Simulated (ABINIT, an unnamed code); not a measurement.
# Li3OCl (Pm-3m): one GW calculation in two programs, part 2 of 2

Wanted: a cross-check of GW on Li3OCl (Pm-3m) between programs and kinds of potentials.

ABINIT 10.8.3 and the unnamed code; PBEsol and many-body steps on it, plane waves. Known limits of the many-body steps: not at the basis limit; coarse k mesh.

So far. Step 3 (Screening, 4×4×4 mesh, 66 bands, screening to 114.3 eV): Local fields lower ε∞ by 11 %. On a Γ-centred mesh this coarse the value itself is usually too large, while a short band sum pulls it down. Step 4 (ABINIT, norm-conserving, Godby-Needs plasmon pole): The gap on the mesh goes from 4.61 eV to 6.71 eV, a correction of +2.10 eV.

## 6. ABINIT, norm-conserving, contour deformation

This step: G0W0 on PBEsol, plane waves, norm-conserving pseudopotentials.

Input file run.abi:

```
acell 3*1.0 Angstrom
rprim 
  3.908337000000 0.000000000000 0.000000000000
  0.000000000000 3.908337000000 0.000000000000
  0.000000000000 0.000000000000 3.908337000000
ntypat 3
znucl 3 17 8
natom 5
typat 1 1 1 2 3
xred 
  0.000000000000 0.500000000000 0.500000000000
  0.500000000000 0.000000000000 0.500000000000
  0.500000000000 0.500000000000 0.000000000000
  0.000000000000 0.000000000000 0.000000000000
  0.500000000000 0.500000000000 0.500000000000
pp_dirpath "pseudos"
pseudos "Li.upf, Cl.upf, O.upf"
ecut 36
ngkpt 4 4 4
nshiftk 1
shiftk 0 0 0
kptopt 1
chksymbreak 0
istwfk *1
occopt 1
irdwfk 1
optdriver 4
nband 66
gwcalctyp 2
ecutsigx 36
symsigma 1
nkptgw 2
kptgw 
  0.5000000000 0.5000000000 0.0000000000
  0.0000000000 0.0000000000 0.0000000000
bdgw 
  10 13
  9 14
ecuteps 4.2
irdscr 1
indata_prefix "in"
outdata_prefix "out"
tmpdata_prefix "tmp"
```

Started as:

```sh
$ OMP_NUM_THREADS=1 mpirun -n 4 abinit run.abi > log
```

Numbers of over 12 decimals in the logs are rounded to 6 here.

The program printed:

```text
.Version 10.8.3 of ABINIT. v10.8.2 released Aug 2026.

 Symmetries : space group Pm -3 m (#221); Bravais cP (primitive cubic)
[... echo of the input left out ...]
== DATASET  1 ==================================================================
-   mpi_nproc: 4, omp_nthreads: 1 (-1 if OMP is not activated)

--- !DatasetInfo
iteration_state: {dtset: 1, }
dimensions: {natom: 5, nkpt: 10, mband: 66, nsppol: 1, nspinor: 1, nspden: 1, mpw: 4224, }
cutoff_energies: {ecut:  36.0, pawecutdg:  -1.0, }
electrons: {nelect:   2.20000000E+01, charge:   0.00000000E+00, occopt:   1.00000000E+00, tsmear:   1.00000000E-02, }

 SIGMA: Calculation of the GW corrections

 Based on a program developped by R.W. Godby, V. Olevano, G. Onida, and L. Reining.
 Incorporated in ABINIT by V. Olevano, G.-M. Rignanese, and M. Torrent.
.Using double precision arithmetic ; gwpc =  8

[... cell and pseudopotentials left out ...]
--------------------------------------------------------------------------------

 ==== K-mesh for the wavefunctions ====
 Number of points in the irreducible wedge :    10
[... list of points left out ...]
 Together with 48 symmetry operations and time-reversal symmetry
 yields    64 points in the full Brillouin Zone.

 ==== Q-mesh for screening function ====
 Number of points in the irreducible wedge :    10
[... list of points left out ...]
 Together with 48 symmetry operations and time-reversal symmetry
 yields    64 points in the full Brillouin Zone.

 vcoul_init : cutoff-mode = AUXILIARY_FUNCTION
 q-points for optical limit:   1
     1)      0.000010    0.000020    0.000030
 setmesh: FFT mesh size selected  =    40x   40x   40
          total number of points  =        64000

 Number of electrons calculated from density =   22.0000; Expected =   22.0000
[...]
number of omega for Sigma on real axis              0
 max omega for Sigma on real axis  [eV]           0.00
 zcut for avoiding poles [eV]                     0.10

 EPSILON^-1 parameters (SCR file):
 dimension of the eps^-1 matrix on file            171
 dimension of the eps^-1 matrix used               171
 number of plane-waves for wavefunctions          4139
 number of bands                                    66
 number of q-points in IBZ                          10
 number of frequencies                              24
 number of real frequencies                         16
 number of imag frequencies                          8

 matrix elements of self-energy operator (all in [eV])

 Perturbative Calculation

--- !SelfEnergy_ee
iteration_state: {dtset: 1, }
kpoint     : [   0.500,    0.500,    0.000, ]
spin       : 1
KS_gap     :    4.712
QP_gap     :    6.852
Delta_QP_KS:    2.140
data: !SigmaeeData |
     Band     E0 <VxcDFT>   SigX SigC(E0)      Z dSigC/dE  Sig(E)    E-E0       E
       10   1.281 -18.122 -23.553   4.067   0.765  -0.308 -19.165  -1.043   0.238
       10   0.000   0.000   0.000   0.000   0.000   0.000   0.000   0.000   0.000
       11   1.281 -18.122 -23.553   4.067   0.765  -0.308 -19.165  -1.043   0.238
[...]
--- !SelfEnergy_ee
iteration_state: {dtset: 1, }
kpoint     : [   0.000,    0.000,    0.000, ]
spin       : 1
KS_gap     :    5.114
QP_gap     :    7.284
Delta_QP_KS:    2.170
data: !SigmaeeData |
     Band     E0 <VxcDFT>   SigX SigC(E0)      Z dSigC/dE  Sig(E)    E-E0       E
[...]
14   8.154  -8.619  -3.889  -3.318   0.832  -0.201  -7.444   1.176   9.329
       14   0.000   0.000   0.000   0.000   0.000   0.000   0.000   0.000   0.000

== END DATASET(S) ==============================================================
================================================================================

 -outvars: echo values of variables after computation  --------
           etotal      0.0000000000E+00
            nband          66
             nkpt          10
          spgroup         221
 [... the other variables as echoed above ...]

 Calculation completed.
```

This step gave:

```yaml
g0w0_gap_on_the_points_computed: 6.707 eV
starting_gap_on_the_mesh: 4.610 eV
k_of_the_valence_top: 0.5, 0.5, 0
k_of_the_conduction_bottom: 0, 0, 0
z_at_the_valence_top: 0.765
z_at_the_conduction_bottom: 0.832
least_direct_g0w0_gap_on_the_computed_points: 6.852 eV
```

Against G0W0 in ABINIT (4×4×4 mesh, 66 bands, screening to 114.3 eV, Godby-Needs plasmon pole), the gap moves by −0.002 eV.

## 7. The unnamed code, norm-conserving, Godby-Needs plasmon pole

This step: unnamed code; G0W0 on PBEsol, plane waves, norm-conserving pseudopotentials.

Now the one-shot GW correction: screening in the RPA, then the self-energy of the levels asked for.

Input file input.yaml:

```yaml
crystal:
  lattice:
    - [3.908337, 0.0, 0.0]
    - [0.0, 3.908337, 0.0]
    - [0.0, 0.0, 3.908337]
  atoms:
    - { symbol: Li, position: [0.0, 0.5, 0.5] }
    - { symbol: Li, position: [0.5, 0.0, 0.5] }
    - { symbol: Li, position: [0.5, 0.5, 0.0] }
    - { symbol: Cl, position: [0.0, 0.0, 0.0] }
    - { symbol: O, position: [0.5, 0.5, 0.5] }
kpoints:
  mp_grid: { grid: [4, 4, 4] }
hamiltonian:
  xc: pbesol
  pseudopotentials: { kind: nc, accuracy: standard }
scf:
  occupations: { method: fixed }
gw:
  n_empty_bands: 55
  ecut_chi: 114.29
  qp_bands: [v2, c2]
  qp_kpoints: [[0.5, 0.5, 0.0], [0.0, 0.0, 0.0]]
  screening: { model: godby_needs }
  pair_densities: pseudo
  plasmon_pole_fit_frequency: 22.5414
basis:
  ecutwfc: 979.61
```

Started as:

```sh
$ dft run input.yaml --threads 4 --pin off --max-ram 5529MiB --backend cpu --events-out ev --progress --plain --runs-dir out
```

The program printed:

```text
Warning: basis.ecutwfc = 979.61 eV is below the records' recommended 1142.878222 eV, and the density's cutoff is lower with it unless basis.ecutrho_ratio is high enough to keep the records' density cutoff: compare with a run at a higher cutoff
Engine: dft, x86_64-unknown-linux-gnu
Pseudopotentials: kind: nc
Pseudopotential: Li, nc, valence charge 3, recommended cutoff 1006.821291 eV (normal), Li.nc.paw (PseudoDojo's, or run here from an input of PseudoDojo's; its table is named by hamiltonian.pseudopotentials.accuracy)
Pseudopotential: Cl, nc, valence charge 7, recommended cutoff 789.130201 eV (normal), Cl.nc.paw (PseudoDojo's, or run here from an input of PseudoDojo's; its table is named by hamiltonian.pseudopotentials.accuracy)
Pseudopotential: O, nc, valence charge 6, recommended cutoff 1142.878222 eV (normal), O.nc.paw (PseudoDojo's, or run here from an input of PseudoDojo's; its table is named by hamiltonian.pseudopotentials.accuracy)
Functional definition: PBEsol
  exchange = pbesol_x
  correlation = pbesol_c
Crystal: 5 atoms, lattice volume = 59.700 Å³
Basis set: ecut = 979.61 eV, 4139 PW (Γ)
Bands: 16, of which v1, the nominal top of the filled ones, is band 11 counted from 1 (10 counted from 0)
Symmetry: 48 space group operations
Space group: Pm-3m (ITA 221), of the structure as read, at distance tolerance 3.9e-5 Å
k-points: 10 of 64
Non-local potential: Li, projectors of the file, l = 0: 2, l = 1: 2
Non-local potential: Cl, projectors of the file, l = 0: 2, l = 1: 2, l = 2: 2
Non-local potential: O, projectors of the file, l = 0: 2, l = 1: 2, l = 2: 1
Initial density: superposition of atomic densities (chi_scale 0.1, normalization cell, long waves kept (reshape's long-wave potential 0.00 eV rms))
Initial wavefunctions: pseudopotential atomic-orbital guess
Functional: x = pbesol(κ = 0.804, μ = 0.123457), c = pbesol(β = 0.046)
SCF iter   1: F=—  HF=-1486.653351 eV  |F-HF|=—  |Δ(HF+E_count)|=         —  Δρ=7.46e-2  dr2=5.39e0  ethr=3.10e-3  ⟨swp⟩=5.1  Hψ=752  notcnv=0  defer=24
preconditioner: auto → Resta (q_TF=auto, 2.310 Å⁻¹)  ε∞=3.1  [insulator: Δε(μ)=4.783 eV  Ē_g=13.235 eV  n_scr=18 (ndim 8)  ℏωp=19.2 eV  f_vac=0.000  ε∞_Penn≈3.1]
SCF iter   2: F=—  HF=-1485.041069 eV  |F-HF|=—  |Δ(HF+E_count)|=    1.61e0  Δρ=4.08e-2  dr2=7.59e-1  ethr=3.10e-3  ⟨swp⟩=3.0  Hψ=396  notcnv=0  defer=18
SCF iter   3: F=—  HF=-1484.803740 eV  |F-HF|=—  |Δ(HF+E_count)|=   2.37e-1  Δρ=1.49e-2  dr2=2.49e-1  ethr=3.10e-3  ⟨swp⟩=3.0  Hψ=306  notcnv=0  defer=25
SCF iter   4: F=—  HF=-1484.715846 eV  |F-HF|=—  |Δ(HF+E_count)|=   8.79e-2  Δρ=6.17e-3  dr2=1.66e-2  ethr=1.13e-3  ⟨swp⟩=3.2  Hψ=248  notcnv=0  defer=27
SCF iter   5: F=—  HF=-1484.714982 eV  |F-HF|=—  |Δ(HF+E_count)|=   8.64e-4  Δρ=1.39e-3  dr2=5.92e-4  ethr=7.54e-5  ⟨swp⟩=2.3  Hψ=332  notcnv=0  defer=28
SCF iter   6: F=—  HF=-1484.715393 eV  |F-HF|=—  |Δ(HF+E_count)|=   4.10e-4  Δρ=1.72e-4  dr2=1.32e-5  ethr=2.69e-6  ⟨swp⟩=2.0  Hψ=241  notcnv=0  defer=27
SCF iter   7: F=—  HF=-1484.715401 eV  |F-HF|=—  |Δ(HF+E_count)|=   7.90e-6  Δρ=2.89e-5  dr2=3.80e-7  ethr=6.00e-8  ⟨swp⟩=2.0  Hψ=229  notcnv=0  defer=25
SCF iter   8: F=-1484.715401 eV  HF=-1484.715401 eV  |F-HF|=1.10e-9  |Δ(HF+E_count)|=   7.75e-8  Δρ=2.88e-6  dr2=4.67e-9  ethr=4.55e-10  ⟨swp⟩=9.6  Hψ=917  notcnv=0
SCF 1 converged in 8 iterations: F = -1484.715401 eV  dr2 = 4.67e-9
NSCF: frozen V_eff on 10 k-points
G₀W₀ screening: q 1/10
[... further progress lines ...]
SCF converged after 8 iterations
Free energy (F): -1484.715401 eV
Harris-Foulkes:  -1484.715401 eV  (|F-HF|=1.10e-9)
Internal energy: -1484.715401 eV  (E = F + TS)
E sigma→0 (E₀):  -1484.715401 eV
Fermi energy:    2.835136 eV
--- Per-component energies (eV) ---
  E_band       = -275.321176
  E_kinetic    = 878.677026
  E_local      = -1022.413835  (includes V_loc(G=0)·N_el)
  E_nonlocal   = -377.772647
  E_hartree    = 328.605068
  E_xc         = -370.072755
  E_vxc        = -411.020670  (∫ρ·V_xc dr)
  E_ewald      = -921.738257
  E_smearing   = -0.000000  (= −TS)
  E_closure    = -0.000000  (closes the sum)
  Σ components = -1484.715401   (vs F -1484.715401, Δ=0.00e0)
--- Band table (eV; the first three rows and the last of 10) ---
  k-point 0: bands = [... 7 lower, -0.1312, 2.3320, 2.3320, 2.3320, 7.4464, 9.7084, 9.7084, 14.4220, ... 1 higher]
  k-point 1: bands = [... 7 lower, 0.1186, 2.0223, 2.1014, 2.1014, 8.3125, 9.4497, 10.9177, 12.4523, ... 1 higher]
  k-point 2: bands = [... 7 lower, 0.4697, 1.7613, 1.7613, 1.8549, 9.1832, 9.2214, 11.6551, 11.6551, ... 1 higher]
  k-point 9: bands = [... 7 lower, -0.7400, 2.1270, 2.1270, 2.1270, 11.4242, 11.4242, 11.4242, 11.4823, ... 1 higher]
--- G₀W₀: ω_p = 22.5414 eV, 64 q-points, 55 empty bands' worth ---
  eigenvalues of the whole cell's RPA ε∞ on this k-mesh (on a slab, of 1 + 4πα/V) = 3.0138, 3.0138, 3.0138; static W/v taken at q = 0 is 0.331811
  GN-PPA: 420212/1768695 pairs with Re ω̃² < 0 across q-mesh
  bands read: the sum over 66 bands ends inside a degenerate multiplet in 2 slots, whose members it reads at an even weight; the widest, k=9: bands 66 to 68 (counted from 1) at 1/3 each
    ik  band        ε_KS         Σx   Σc(E_QP)       V_xc       Z   E_QP_lin       E_QP  E_QP is
     0    10      2.3320   -22.7867     4.3270   -17.3053  0.7790     1.1658     1.1776  root
     0    11      2.3320   -22.7867     4.3270   -17.3053  0.7790     1.1658     1.1776  root
     0    12      7.4464    -5.4083    -3.5031    -9.9391  0.8410     8.4804     8.4741  root
     0    13      9.7084    -3.8891    -3.5763    -8.6194  0.8461    10.8744    10.8624  root
     5    10      2.8351   -23.6197     4.4187   -18.1218  0.7788     1.7451     1.7560  root
     5    11      2.8351   -23.6197     4.4187   -18.1218  0.7788     1.7451     1.7560  root
     5    12      7.5481    -3.7380    -3.4767    -8.2847  0.8492     8.6249     8.6182  root
     5    13      9.4849    -5.1249    -3.5414    -9.9492  0.8422    10.7780    10.7678  root
```

It took 5.6 s on 4 threads; peak memory 0.6 GiB.

This step gave:

```yaml
g0w0_gap_on_the_points_computed: 6.718 eV
starting_gap_on_the_mesh: 4.611 eV
z_at_the_valence_top: 0.7788
z_at_the_conduction_bottom: 0.8410
k_of_the_valence_top: 0, -0.5, -0.5
k_of_the_conduction_bottom: 0, 0, 0
gap_by_the_linearised_equation: 6.735 eV
```

Against G0W0 in ABINIT (4×4×4 mesh, 66 bands, screening to 114.3 eV, Godby-Needs plasmon pole), the gap moves by +0.009 eV.

## 8. The unnamed code, PAW, contour deformation

This step: G0W0 on PBEsol, plane waves, PAW.

input.yaml, the sections that differ from step 7:

```yaml
hamiltonian:
  xc: pbesol
gw:
  n_empty_bands: 55
  ecut_chi: 114.29
  qp_bands: [v2, c2]
  qp_kpoints: [[0.5, 0.5, 0.0], [0.0, 0.0, 0.0]]
  screening: { model: contour_deformation }
# crystal, kpoints, scf: as in step 7
# basis: removed
```

The program printed:

```text
[...]
Crystal: 5 atoms, lattice volume = 59.700 Å³
Basis set: ecut = 420 eV, 1189 PW (Γ)
Bands: 16, of which v1, the nominal top of the filled ones, is band 11 counted from 1 (10 counted from 0)
Symmetry: 48 space group operations
[...]
k-points: 10 of 64
[...]
SCF iter   1: F=—  HF=-2237.284534 eV  |F-HF|=—  |Δ(HF+E_count)|=         —  Δρ=9.07e-3  dr2=4.44e-2  ethr=1.77e-3  ⟨swp⟩=4.4  Hψ=692  notcnv=0  defer=12
[...]
SCF iter   7: F=-2237.270425 eV  HF=-2237.270425 eV  |F-HF|=2.23e-9  |Δ(HF+E_count)|=   8.04e-8  Δρ=3.79e-6  dr2=7.67e-9  ethr=4.55e-10  ⟨swp⟩=7.7  Hψ=658  notcnv=0
SCF 1 converged in 7 iterations: F = -2237.270425 eV  dr2 = 7.67e-9
[...]
NSCF: frozen V_eff on 10 k-points
G₀W₀ screening: q 1/10
[... further progress lines ...]
SCF converged after 7 iterations
Free energy (F): -2237.270425 eV
[...]
Internal energy: -2237.270425 eV  (E = F + TS)
E sigma→0 (E₀):  -2237.270425 eV
Fermi energy:    2.909760 eV
[...]
--- Band table (eV; the first three rows and the last of 10) ---
  k-point 0: bands = [... 7 lower, -0.0613, 2.4035, 2.4035, 2.4035, 7.5138, 9.7758, 9.7758, 14.4951, ... 1 higher]
  k-point 1: bands = [... 7 lower, 0.1893, 2.0931, 2.1721, 2.1721, 8.3828, 9.5166, 10.9867, 12.5207, ... 1 higher]
  k-point 2: bands = [... 7 lower, 0.5419, 1.8306, 1.8306, 1.9258, 9.2589, 9.2877, 11.7252, 11.7252, ... 1 higher]
  k-point 9: bands = [... 7 lower, -0.6690, 2.2005, 2.2005, 2.2005, 11.4936, 11.4936, 11.4936, 11.5567, ... 1 higher]
--- G₀W₀: contour deformation, 5 samples at zero and on the imaginary axis and 1 off it, 64 q-points, 55 empty bands' worth ---
[...]
0    10      2.4035   -23.8417     4.3260   -18.4977  0.7626     1.3703     1.3855  root
     0    11      2.4035   -23.8417     4.3260   -18.4977  0.7626     1.3703     1.3855  root
     0    12      7.5138    -6.6333    -3.4803   -11.1538  0.8323     8.5638     8.5540  root
     0    13      9.7758    -4.0660    -3.5976    -8.7997  0.8324    10.9260    10.9119  root
     5    10      2.9098   -24.6534     4.4093   -19.2678  0.7637     1.9202     1.9335  root
     5    11      2.9098   -24.6534     4.4093   -19.2678  0.7637     1.9202     1.9335  root
     5    12      7.6156    -4.1537    -3.4729    -8.7163  0.8403     8.7160     8.7053  root
     5    13      9.5480    -5.5682    -3.5580   -10.4101  0.8322    10.8485    10.8319  root
```

Elapsed: 3.3 s, on 4 threads; peak memory 0.52 GiB.

Numbers from this step:

```yaml
g0w0_gap_on_the_points_computed: 6.620 eV
starting_gap_on_the_mesh: 4.604 eV
z_at_the_valence_top: 0.7637
z_at_the_conduction_bottom: 0.8323
k_of_the_valence_top: 0, -0.5, -0.5
k_of_the_conduction_bottom: 0, 0, 0
gap_by_the_linearised_equation: 6.644 eV
```

Against G0W0 in ABINIT (4×4×4 mesh, 66 bands, screening to 114.3 eV, contour deformation), the gap moves by −0.087 eV.

## 9. The unnamed code, norm-conserving, contour deformation

This step: G0W0 on PBEsol, plane waves, norm-conserving pseudopotentials.

input.yaml, as its differences from that of step 8:

```diff
@@ -15,2 +15,3 @@
   xc: pbesol
+  pseudopotentials: { kind: nc, accuracy: standard }
 scf:
@@ -23 +24,4 @@
   screening: { model: contour_deformation }
+  pair_densities: pseudo
+basis:
+  ecutwfc: 979.61
```

The program printed:

```text
[...]
Crystal: 5 atoms, lattice volume = 59.700 Å³
Basis set: ecut = 979.61 eV, 4139 PW (Γ)
Bands: 16, of which v1, the nominal top of the filled ones, is band 11 counted from 1 (10 counted from 0)
Symmetry: 48 space group operations
[...]
k-points: 10 of 64
[...]
0    12      7.4464    -5.4083    -3.5036    -9.9391  0.8320     8.4833     8.4737  root
     0    13      9.7084    -3.8891    -3.5873    -8.6194  0.8325    10.8656    10.8514  root
     5    10      2.8351   -23.6197     4.4291   -18.1218  0.7642     1.7503     1.7664  root
     5    11      2.8351   -23.6197     4.4291   -18.1218  0.7642     1.7503     1.7664  root
     5    12      7.5481    -3.7380    -3.4760    -8.2847  0.8403     8.6292     8.6189  root
     5    13      9.4849    -5.1249    -3.5517    -9.9492  0.8321    10.7737    10.7575  root
[key lines of the parts left out:]
SCF converged after 8 iterations
Free energy (F): -1484.715401 eV
Fermi energy:    2.835136 eV
```

The job ended after 5.4 s (4 threads; peak memory 0.6 GiB; 18 s of CPU time).

This step gave:

- G0W0 gap on the points computed: 6.707 eV
- starting gap on the mesh: 4.611 eV
- k of the valence top: 0, -0.5, -0.5
- k of the conduction bottom: 0, 0, 0
- gap by the linearised equation: 6.733 eV

Against G0W0 in ABINIT (4×4×4 mesh, 66 bands, screening to 114.3 eV, contour deformation), the gap moves by +0.0003 eV.

## 10. Side by side

Times are wall times on the hardware named with each run. The host was busy with other work, so they are no guide to cost.

| run | mesh | bands | screening cutoff (eV) | DFT gap (eV) | gap on the mesh (eV) | direct (eV) | ε∞ used | time |
| --- | --- | --- | --- | --- | --- | --- | --- | --- |
| ABINIT, norm-conserving, Godby-Needs plasmon pole | 4×4×4 | 66 | 114.3 | 4.610 | 6.709 | 6.854 | 3.01 | - |
| ABINIT, norm-conserving, contour deformation | 4×4×4 | 66 | 114.3 | 4.610 | 6.707 | 6.852 | 3.02 | - |
| unnamed code, norm-conserving, Godby-Needs plasmon pole | 4×4×4 | 66 | 114.29 | 4.611 | 6.718 | - | 3.01 | 5.6 s |
| unnamed code, PAW, contour deformation | 4×4×4 | 66 | 114.29 | 4.604 | 6.620 | - | 3.02 | 3.3 s |
| unnamed code, norm-conserving, contour deformation | 4×4×4 | 66 | 114.29 | 4.611 | 6.707 | - | 3.01 | 5.4 s |

## 11. Results

- ABINIT, norm-conserving, Godby-Needs plasmon pole: 6.709 eV
- ABINIT, norm-conserving, contour deformation: 6.707 eV
- unnamed code, norm-conserving, Godby-Needs plasmon pole: 6.718 eV
- unnamed code, PAW, contour deformation: 6.620 eV
- unnamed code, norm-conserving, contour deformation: 6.707 eV
- known limits: not at the basis limit; coarse k mesh

What this shows: unnamed code, norm-conserving, Godby-Needs plasmon pole lies +0.009 eV from ABINIT, norm-conserving, Godby-Needs plasmon pole; the starts differ by +0.001 eV and the shifts by +0.008 eV. The unnamed code solves the quasiparticle equation for its root while ABINIT linearises it; linearised, the unnamed code gives 6.735 eV, +0.026 eV from ABINIT. The unnamed code, PAW, contour deformation lies −0.087 eV from ABINIT, norm-conserving, contour deformation; the starts differ by −0.006 eV and the shifts by −0.080 eV. The unnamed code solves the quasiparticle equation for its root while ABINIT linearises it; linearised, the unnamed code gives 6.644 eV, −0.063 eV from ABINIT. The unnamed code, norm-conserving, contour deformation lies +0.0003 eV from ABINIT, norm-conserving, contour deformation; the starts differ by +0.001 eV and the shifts by −0.0005 eV. The unnamed code solves the quasiparticle equation for its root while ABINIT linearises it; linearised, the unnamed code gives 6.733 eV, +0.026 eV from ABINIT. Rows with PAW differ in potentials and in the treatment of core-valence exchange; only pairs with norm-conserving files and the same frequency model test the programs themselves. The unnamed code builds its density on the GW mesh itself and its time holds the whole chain; ABINIT read a density from a denser mesh. Bands and cutoff are finite, so the gap is not at the basis limit. The miss can reach some tenths of an eV and take either sign; the mesh is an error of its own. In the G0W0 runs levels were corrected at 2 k points alone, so a gap called «on the mesh» is the least over those, and an edge elsewhere would be missed. The 4×4×4 mesh is coarse for this cell (its supercell is 16 Å along the shortest edge). The RPA ε∞ on it, from the PBEsol start, is 3.01; such meshes misread the long-range screening, most where the gap is narrow.

[Paths, hosts, dates, memory and timing lines, banners, echoed tables and standing remarks are left out of the program output.]

[Logs are printed without paths, hosts, clocks, repeated set-up lines and the standing remarks that a program may print on its own settings, such as how far it seeks lower states.]

[Runs of the session that timed out or met a known fault of the program may be left out.]

[Hosts, paths, dates, database ids (printed as entryN), source tags and the programs' standing remarks are cut or masked in the printed files.]

[G0W0 gaps are taken among the corrected bands and points alone; a level outside them can change the order at an edge.]

[Where the unnamed code stands beside ABINIT at settings called matched, ABINIT's density can come from a denser mesh and the files from another edition; pairs whose starting gaps differed by over 0.03 eV were left out, so agreement reads better than it is.]
